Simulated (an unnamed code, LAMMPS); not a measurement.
# Localised basis functions on liquid (Li,Na)Cl at 1200 K (62 atoms)

Wanted: errors and times of a linear-scaling basis for liquid (Li,Na)Cl at 1200 K (62 atoms). A setting counts as converged where the r.m.s. difference of forces stays under 1 % of the r.m.s. force.

Program: the unnamed code. Level of theory: Kohn-Sham DFT, PBE, PAW (set soft_2), plane waves. Results are calculated unless marked as measured.

### 1. Set-up

The cell holds 62 atoms: 13 Li, 18 Na and 31 Cl. Its edges and angles: a = 12.548 Å, b = 12.548 Å, c = 12.548 Å, α = 90.0°, β = 90.0°, γ = 90.0°. 62 atoms (13 Li, 18 Na, 31 Cl) placed at random at 1.54 g/cm³, melted at 1600 K for 10 ps at fixed volume with the Lennard-Jones and Coulomb ion parameters for SPC/E (Joung and Cheatham, J. Phys. Chem. B 112, 9020 (2008)), full charges. Snapshot at the end of a hold of 15 ps at 1200 K and zero pressure.

Limits known from the start: The starting topology of bonds comes from the classical model, and needn't be the one that DFT or experiment would give. The ion parameters were fitted for water, not for melts, so the density of this cell may lie well off the real melt's. The Brillouin zone is sampled at Γ only, in a cell whose shortest periodic width is 13 Å.

### 2. Making the structure

A classical potential makes the cell, at a small fraction of what the same run would cost in DFT.

This step: classical MD, Lennard-Jones and Coulomb ion parameters for SPC/E (Joung and Cheatham, J. Phys. Chem. B 112, 9020 (2008)), full charges (LAMMPS 22 Jul 2025 - Update 4).

in.lmp

```
# melt-quench of Li13Na18Cl31
units metal
atom_style charge
boundary p p p
region box block 0 12.0089 0 12.0089 0 12.0089
create_box 3 box
mass 1 6.9400   # Li
mass 2 22.9898   # Na
mass 3 35.4500   # Cl
create_atoms 1 random 13 591153 NULL overlap 2.18 maxtry 2000
create_atoms 2 random 18 591160 NULL overlap 2.18 maxtry 2000
create_atoms 3 random 31 591167 NULL overlap 2.18 maxtry 2000
pair_style lj/cut/coul/long 9.0
pair_modify mix arithmetic tail yes
pair_coeff 1 1 0.014602 1.4094   # Li
pair_coeff 2 2 0.015292 2.1595   # Na
pair_coeff 3 3 0.000554 4.8305   # Cl
set type 1 charge 1
set type 2 charge 1
set type 3 charge -1
kspace_style pppm 1.0e-4
neigh_modify delay 0 every 1 check yes
thermo_style custom step time temp pe press density
thermo_modify norm yes
timestep 0.002
thermo 100
min_style cg
minimize 1e-4 1e-4 200 2000
reset_timestep 0
velocity all create 1600 591154 mom yes dist gaussian
fix lim all nve/limit 0.05
fix lan all langevin 1600 1600 0.2 591155 zero yes
thermo 500
run 1000 post no
# [... 34 lines left out ...]
compute msd all msd com yes
thermo 1875
fix md all npt temp 1200 1200 0.2 iso 0 0 2
run 7500 post no
print "== T1200: mean square displacement over the hold $(c_msd[4]:%.2f) A^2"
unfix md
uncompute msd
write_dump all custom T1200.dump id type xs ys zs modify sort id
```

Run with:

```
> lmp -in in.lmp -log none -nocite
```

Numbers of over 12 decimals in the logs are rounded to 6 here.

What it wrote:

```text
LAMMPS (22 Jul 2025 - Update 4)
Created orthogonal box = (0 0 0) to (12.0089 12.0089 12.0089)
Created 13 atoms
Created 18 atoms
Created 31 atoms
PPPM initialization ...
  G vector (1/distance) = 0.31736177
  grid = 9 9 9
  estimated relative force accuracy = 5.1079149e-05
   Step          Time           Temp          PotEng         Press         Density
         0   0              0              1.5316624      658763.07      1.5369835
        90   0.18           0             -4.0820518     -2902.2238      1.5369835
Minimization stats:
  Stopping criterion = energy tolerance
  Energy initial, next-to-last, final =
       1.5316624272528  -4.08178413225649  -4.08205182042596
  Force two-norm initial, final = 279.39765 0.45595034
  Iterations, force evaluations = 90 118
   Step          Time           Temp          PotEng         Press         Density
[... 30 lines left out ...]
   Step          Time           Temp          PotEng         Press         Density
[... 5 lines left out ...]
   Step          Time           Temp          PotEng         Press         Density
[... 6 lines left out ...]
== T1300: mean square displacement over the hold 58.21 A^2
   Step          Time           Temp          PotEng         Press         Density
[... 5 lines left out ...]
   Step          Time           Temp          PotEng         Press         Density
[... 2 lines left out ...]
     31875   63.75          1220.0518     -3.9327759      200.01005      1.3180949
     33750   67.5           1166.6685     -3.943306      -6615.1941      1.2694848
     35625   71.25          1326.179      -3.9134989     -994.85742      1.309186
     36000   72             1372.6961     -3.9459564      5068.7179      1.3472336
== T1200: mean square displacement over the hold 44.49 A^2
```

### 3. Plane-wave single point

The first run uses the default basis; a harder plane-wave run follows as the reference for the support functions.

input.yaml

```yaml
crystal:
  lattice:
    - [12.54812, 0.0, 0.0]
    - [0.0, 12.54812, 0.0]
    - [0.0, 0.0, 12.54812]
  atoms:
    - { symbol: Li, position: [0.56183, 0.95889, 0.17518] }
    - { symbol: Li, position: [0.23702, 0.96472, 0.04834] }
    - { symbol: Li, position: [0.43347, 0.68525, 0.34194] }
    - { symbol: Li, position: [0.48708, 0.24131, 0.39719] }
    - { symbol: Li, position: [0.48253, 0.25376, 0.67358] }
    - { symbol: Li, position: [0.69357, 0.67334, 0.76206] }
    - { symbol: Li, position: [0.85785, 0.80088, 0.58164] }
    - { symbol: Li, position: [0.6679, 0.49266, 0.47079] }
    - { symbol: Li, position: [0.74525, 0.33157, 0.79658] }
    - { symbol: Li, position: [0.31392, 0.41972, 0.85457] }
    - { symbol: Li, position: [0.09936, 0.19012, 0.30287] }
    - { symbol: Li, position: [0.52775, 0.85354, 0.57484] }
    - { symbol: Li, position: [0.16383, 0.67689, 0.01558] }
    - { symbol: Na, position: [0.41171, 0.9027, 0.79833] }
    - { symbol: Na, position: [0.45237, 0.66981, 0.00932] }
    - { symbol: Na, position: [0.4907, 0.18016, 0.03913] }
    - { symbol: Na, position: [0.84623, 0.97111, 0.37284] }
    - { symbol: Na, position: [0.97576, 0.57109, 0.717] }
    - { symbol: Na, position: [0.02319, 0.30604, 0.96902] }
    - { symbol: Na, position: [0.17189, 0.34904, 0.55146] }
    - { symbol: Na, position: [0.77292, 0.69491, 0.23032] }
    - { symbol: Na, position: [0.81736, 0.16884, 0.15046] }
    - { symbol: Na, position: [0.33488, 0.45941, 0.26627] }
    - { symbol: Na, position: [0.81347, 0.15382, 0.58391] }
    - { symbol: Na, position: [0.31158, 0.01173, 0.43121] }
    - { symbol: Na, position: [0.92172, 0.39362, 0.37584] }
    - { symbol: Na, position: [0.08235, 0.93691, 0.75186] }
    - { symbol: Na, position: [0.84326, 0.85581, 0.96803] }
    - { symbol: Na, position: [0.11124, 0.66604, 0.28032] }
    - { symbol: Na, position: [0.68463, 0.49903, 0.0671] }
    - { symbol: Na, position: [0.37051, 0.59308, 0.61347] }
    - { symbol: Cl, position: [0.06313, 0.09898, 0.94451] }
    - { symbol: Cl, position: [0.75215, 0.50679, 0.28353] }
    - { symbol: Cl, position: [0.22423, 0.02846, 0.23841] }
    - { symbol: Cl, position: [0.38318, 0.79501, 0.4845] }
    - { symbol: Cl, position: [0.42006, 0.42152, 0.00906] }
    - { symbol: Cl, position: [0.54056, 0.75379, 0.20064] }
    - { symbol: Cl, position: [0.86943, 0.76465, 0.7629] }
    - { symbol: Cl, position: [0.70183, 0.87149, 0.48275] }
    - { symbol: Cl, position: [0.75085, 0.97701, 0.14355] }
    - { symbol: Cl, position: [0.13412, 0.47601, 0.83478] }
    - { symbol: Cl, position: [0.65261, 0.25082, 0.50323] }
    - { symbol: Cl, position: [0.93153, 0.64003, 0.50367] }
    - { symbol: Cl, position: [0.90875, 0.16084, 0.3538] }
    - { symbol: Cl, position: [0.45413, 0.0427, 0.61676] }
    - { symbol: Cl, position: [0.40942, 0.97427, 0.9925] }
    - { symbol: Cl, position: [0.69534, 0.6941, 0.97798] }
    - { symbol: Cl, position: [0.98169, 0.94764, 0.5523] }
    - { symbol: Cl, position: [0.9575, 0.30491, 0.60978] }
    - { symbol: Cl, position: [0.26982, 0.25882, 0.36422] }
    - { symbol: Cl, position: [0.54792, 0.18695, 0.24173] }
    - { symbol: Cl, position: [0.20551, 0.81976, 0.90835] }
    - { symbol: Cl, position: [0.29134, 0.64735, 0.16025] }
    - { symbol: Cl, position: [0.36106, 0.39818, 0.66693] }
    - { symbol: Cl, position: [0.21701, 0.54657, 0.46922] }
    - { symbol: Cl, position: [0.49936, 0.51655, 0.39172] }
    - { symbol: Cl, position: [0.712, 0.49097, 0.68816] }
    - { symbol: Cl, position: [0.03018, 0.37068, 0.19456] }
    - { symbol: Cl, position: [0.97638, 0.75223, 0.11583] }
    - { symbol: Cl, position: [0.6064, 0.19971, 0.80213] }
    - { symbol: Cl, position: [0.80396, 0.3363, 0.99684] }
    - { symbol: Cl, position: [0.50733, 0.73178, 0.71663] }
kpoints:
  mp_grid: { grid: [1, 1, 1] }
hamiltonian:
  xc: pbe
scf:
  occupations: { method: fermi_dirac, width: 0.025 }
output:
  forces: true
  stress: true
  populations: true
  dos:
    method: { smearing: { sigma: 0.15 } }
    de: 0.1
    projected: { site_lists: { Cl: [Cl], Li: [Li], Na: [Na] } }
  eigenvalues: true
  write_density: true
  write_potential: true
  volumetric_format: npy
  elf: true
```

Run with:

```
> dft run input.yaml --threads 4 --pin off --max-ram 8192MiB --backend cpu --events-out ev --progress --plain --runs-dir out
```

What it wrote:

```text
Engine: dft, x86_64-unknown-linux-gnu
Pseudopotentials: kind: paw
Pseudopotential: Li, paw, valence charge 3, recommended cutoff 420 eV (normal), Li.paw
Pseudopotential: Na, paw, valence charge 9, recommended cutoff 420 eV (normal), Na.paw
Pseudopotential: Cl, paw, valence charge 7, recommended cutoff 420 eV (normal), Cl.paw
Functional definition: PBE
  parameter kappa = 0.804
  parameter beta = 0.066725
  exchange = pbe_x(kappa = kappa, mu = beta*pi^2/3)
  correlation = pbe_c(beta = beta)
Crystal: 62 atoms, lattice volume = 1975.768 Å³
Basis set: ecut = 420 eV, 38497 PW (Γ), exchange–correlation on 180×180×180 points (8 copies of the dense FFT grid, shifted against one another)
Bands: 271, of which v1, the nominal top of the filled ones, is band 209 counted from 1 (208 counted from 0)
Symmetry: 1 space group operations
Space group: P1 (ITA 1), of the structure as read, at distance tolerance 1.3e-4 Å
k-points: 1
Non-local potential: Li, projectors of the file, l = 0: 3, l = 1: 2, l = 2: 1
Non-local potential: Na, projectors of the file, l = 0: 3, l = 1: 2, l = 2: 1
Non-local potential: Cl, projectors of the file, l = 0: 2, l = 1: 2, l = 2: 2
PAW form: soft (Blöchl's): semilocal exchange-correlation on the pseudo side does not see the compensation charge
PAW one-centre angular grid: Li, 110 points (default); XC on 64 Gauss nodes
PAW one-centre angular grid: Na, 110 points (default); XC on 64 Gauss nodes
PAW one-centre angular grid: Cl, 110 points (default); XC on 64 Gauss nodes
Initial density: superposition of atomic densities (neutral atoms: chi_scale 0, normalization atom), corrected by the library's trained network
Initial wavefunctions: pseudopotential atomic-orbital guess
Functional: x = pbe(κ = 0.804, μ = 0.219515), c = pbe(β = 0.066725)
SCF iter   1: F=—  HF=-62981.705476 eV  |F-HF|=—  |Δ(HF+E_count)|=         —  Δρ=8.63e-4  dr2=6.77e-2  ethr=1.77e-3  ⟨swp⟩=6.0  Hψ=1056  notcnv=0  defer=49
preconditioner: auto → Resta (q_TF=auto, 2.106 Å⁻¹)  ε∞=2.5  [insulator: Δε(μ)=3.202 eV  Ē_g=10.865 eV  σ=0.025 eV  W_gap=1.00  n_scr=304 (ndim 8)  ℏωp=13.2 eV  f_vac=0.263  D(μ)=0.00/eV (n_scr^D=0)  ε∞_Penn≈2.5]
SCF iter   2: F=—  HF=-62981.663534 eV  |F-HF|=—  |Δ(HF+E_count)|=   4.19e-2  Δρ=4.12e-4  dr2=1.78e-2  ethr=1.62e-5  ⟨swp⟩=2.0  Hψ=462  notcnv=0  defer=55
SCF iter   3: F=—  HF=-62981.659198 eV  |F-HF|=—  |Δ(HF+E_count)|=   4.34e-3  Δρ=1.96e-4  dr2=2.53e-3  ethr=4.25e-6  ⟨swp⟩=2.0  Hψ=363  notcnv=0  defer=55
SCF iter   4: F=—  HF=-62981.658757 eV  |F-HF|=—  |Δ(HF+E_count)|=   4.40e-4  Δρ=7.79e-5  dr2=1.65e-4  ethr=6.06e-7  ⟨swp⟩=2.0  Hψ=420  notcnv=0  defer=55
SCF iter   5: F=—  HF=-62981.658796 eV  |F-HF|=—  |Δ(HF+E_count)|=   3.90e-5  Δρ=2.22e-5  dr2=1.97e-5  ethr=3.96e-8  ⟨swp⟩=2.0  Hψ=413  notcnv=0  defer=55
SCF iter   6: F=—  HF=-62981.660946 eV  |F-HF|=—  |Δ(HF+E_count)|=   2.15e-3  Δρ=5.40e-6  dr2=7.04e-7  ethr=4.71e-9  ⟨swp⟩=2.0  Hψ=479  notcnv=0  defer=55
SCF iter   7: F=-62981.660947 eV  HF=-62981.660947 eV  |F-HF|=1.15e-8  |Δ(HF+E_count)|=   6.14e-7  Δρ=1.86e-6  dr2=9.56e-8  ethr=2.39e-11  ⟨swp⟩=19.0  Hψ=2212  notcnv=0
SCF 1 converged in 7 iterations: F = -62981.660947 eV  dr2 = 9.56e-8
  greatest PAW one-centre occupation: 1.000 electrons in one spin orbital (limit 2), on the Li atom at site 3 (counted from 0), in its partial waves of l = 0
WARN: The input density's exchange-correlation potential varies sharply where the density is thin. Do not read a vacuum level from v_tot or v_xc, or from such a field of the output density. On a cell that repeats whose density bears no net charge and no dipole along the vacuum's axis use v_es (v_loc + v_h of the components); [...]
SCF converged after 7 iterations
Free energy (F): -62981.660947 eV
Harris-Foulkes:  -62981.660947 eV  (|F-HF|=1.15e-8)
Internal energy: -62981.660947 eV  (E = F + TS)
E sigma→0 (E₀):  -62981.660947 eV
Fermi energy:    0.984717 eV
--- Per-component energies (eV) ---
  E_band       = -6766.624201
  E_kinetic    = 7439.109838
  E_local      = -41119.857484  (includes V_loc(G=0)·N_el)
  E_nonlocal   = 2518.261631
  E_hartree    = 15026.889425
  E_xc         = -4167.382364
  E_vxc        = -4869.106299  (∫ρ·V_xc dr)
  E_paw        = -25450.113337  (= ΣΔE_a)
  E_vpaw       = -788.814871  (= ΣTr[D̂ρ^β])
  E_aug_tail   = 0.002421  (compensation charges beyond the density's cutoff)
  E_ewald      = -17228.571078
  E_smearing   = -0.000000  (= −TS)
  E_closure    = -0.000000  (closes the sum)
  Σ components = -62981.660947   (vs F -62981.660947, Δ=0.00e0)
--- Forces (eV/Å), atoms counted from 1 ---
  atom   1  Li     0.13321180    -0.30642295    -0.01620346
  atom   2  Li    -0.39816382     0.20192294     0.21462478
  atom   3  Li     0.18413742     0.15356600    -0.05025598
  atom   4  Li     0.23010944     0.19508336     0.17445316
  atom   5  Li     0.50868718    -0.29199781    -0.05920776
  atom   6  Li     0.03083914    -0.24622627     0.23711558
  atom   7  Li     0.20506179    -0.03744134    -0.39166486
  atom   8  Li     0.02475769    -0.25751533    -0.05207423
  atom   9  Li    -0.36475164     0.12521953     0.15308198
  atom  10  Li    -0.07946359     0.00610893    -0.08848629
  atom  11  Li     0.09716148    -0.00162000    -0.41784468
  atom  12  Li     0.25856163     0.34054268    -0.29088763
  atom  13  Li    -0.30956572     0.10420517     0.18872848
  atom  14  Na    -0.03206729     0.25265103    -0.17063541
[...]
atom  61  Cl    -0.05561580    -0.13870801    -0.43672701
  atom  62  Cl     0.29299596    -0.08643007     0.45924247
  max |Σ_I F_I| component: 8.16e-5 eV/Å
--- Stress (GPa, compression-positive) ---
       -1.350365       0.201758      -0.131144
        0.201758      -1.123145       0.202236
       -0.131144       0.202236      -1.816895
  P = ⅓ Tr σ = -1.4301 GPa (-14.301 kbar)
--- Band table (eV) ---
  k-point 0: bands = ["-51.9776", "-51.8728", "-51.5651", "-51.5335", [... 255 levels ...], "7.0047", "7.0910", "7.1084", "7.1379", "7.2119", "7.2350", "7.2660", "7.3049", "7.3283", "7.4150", "7.4657", "7.4914"]
--- Löwdin populations: 62 sites ---
  site symbol       q [e]
     0     Li      2.2673
     1     Li      2.2791
     2     Li      2.2963
[...]
61     Cl      7.6708
  spilling = 0.003604 (of n_electrons = 418.000000)
```

It took 10 s on 4 threads of Intel Xeon Platinum 8559C (Emerald Rapids), shared host; peak memory 2 GiB; 36 s of CPU time.

The column dr2 measures how far the density is from self-consistency, as an energy; F and HF (Harris–Foulkes) agree once it is small.

The program notes that the exchange-correlation potential is rough where the density is thin.

Numbers from this run:

```
free energy                                      : -62981.6609 eV
free energy per atom                             : -1015.8332 eV/atom
SCF cycles                                       : 7
pressure                                         : -1.43 GPa
r.m.s. force component                           : 0.2623 eV/Å
longest force                                    : 0.9443 eV/Å
Fermi energy                                     : 0.9847 eV
gap (highest filled to lowest empty level) : 3.34 eV
spilling of the projection                       : 0.003604
```

The r.m.s. force component of 0.26 eV/Å sets the scale for the differences below.

### 4. Plane waves at 750 eV (750 eV)

A harder cutoff gives the support functions a reference with less basis error.

input.yaml, the sections that differ from step 3:

```yaml
output:
  forces: true
  eigenvalues: true
basis:
  ecutwfc: "750 eV"
# crystal, kpoints, hamiltonian, scf: as in step 3
```

What it wrote:

```text
[...]
Crystal: 62 atoms, lattice volume = 1975.768 Å³
Basis set: ecut = 750 eV, 92157 PW (Γ), exchange–correlation on 240×240×240 points (8 copies of the dense FFT grid, shifted against one another)
Bands: 271, of which v1, the nominal top of the filled ones, is band 209 counted from 1 (208 counted from 0)
Symmetry: 1 space group operations
[...]
k-points: 1
[...]
SCF iter   1: F=—  HF=-62981.726845 eV  |F-HF|=—  |Δ(HF+E_count)|=         —  Δρ=8.69e-4  dr2=6.76e-2  ethr=1.77e-3  ⟨swp⟩=7.0  Hψ=1153  notcnv=0  defer=29
[...]
SCF iter   3: F=—  HF=-62981.680705 eV  |F-HF|=—  |Δ(HF+E_count)|=   4.38e-3  Δρ=1.94e-4  dr2=2.48e-3  ethr=4.25e-6  ⟨swp⟩=2.0  Hψ=365  notcnv=0  defer=26
automatic band count: iteration 3 solves 242 bands in place of 271: the levels show a gap, and the empty bands left out lie too high to hold charge; the band table lists the bands solved (type scf.n_extra_bands for more)
SCF iter   4: F=—  HF=-62981.680301 eV  |F-HF|=—  |Δ(HF+E_count)|=   4.04e-4  Δρ=7.90e-5  dr2=1.66e-4  ethr=5.93e-7  ⟨swp⟩=2.0  Hψ=420  notcnv=0  defer=26
[...]
SCF iter   7: F=-62981.680356 eV  HF=-62981.680356 eV  |F-HF|=1.27e-8  |Δ(HF+E_count)|=   5.66e-7  Δρ=1.85e-6  dr2=9.16e-8  ethr=2.39e-11  ⟨swp⟩=12.0  Hψ=1159  notcnv=0
SCF 1 converged in 7 iterations: F = -62981.680356 eV  dr2 = 9.16e-8
[...]
SCF converged after 7 iterations
Free energy (F): -62981.680356 eV
[...]
Internal energy: -62981.680356 eV  (E = F + TS)
E sigma→0 (E₀):  -62981.680356 eV
Fermi energy:    0.984750 eV
[...]
Σ components = -62981.680356   (vs F -62981.680356, Δ=0.00e0)
--- Forces (eV/Å), atoms counted from 1 ---
  atom   1  Li     0.13324003    -0.30649866    -0.01620691
  atom   2  Li    -0.39812356     0.20188716     0.21461897
  atom   3  Li     0.18417274     0.15359598    -0.05025759
  atom   4  Li     0.23011066     0.19508350     0.17442648
[...]
atom  62  Cl     0.29315249    -0.08639442     0.45928899
  max |Σ_I F_I| component: 1.09e-4 eV/Å
--- Band table (eV) ---
[...]
```

Run time: 14 s. Hardware: 4 threads; peak memory 4 GiB.

Forces differ from the reference by 0.084 meV/Å r.m.s., 0.032 % of their size, well within a tolerance of 1 %; the energy by -0.31 meV/atom.

(Continued in part 2 of 4.)

[Logs are printed without paths, hosts, clocks, repeated set-up lines and the standing remarks that a program may print on its own settings, such as how far it seeks lower states.]

[Hosts, paths, dates, database ids (printed as entryN), source tags and the programs' standing remarks are cut or masked in the printed files.]
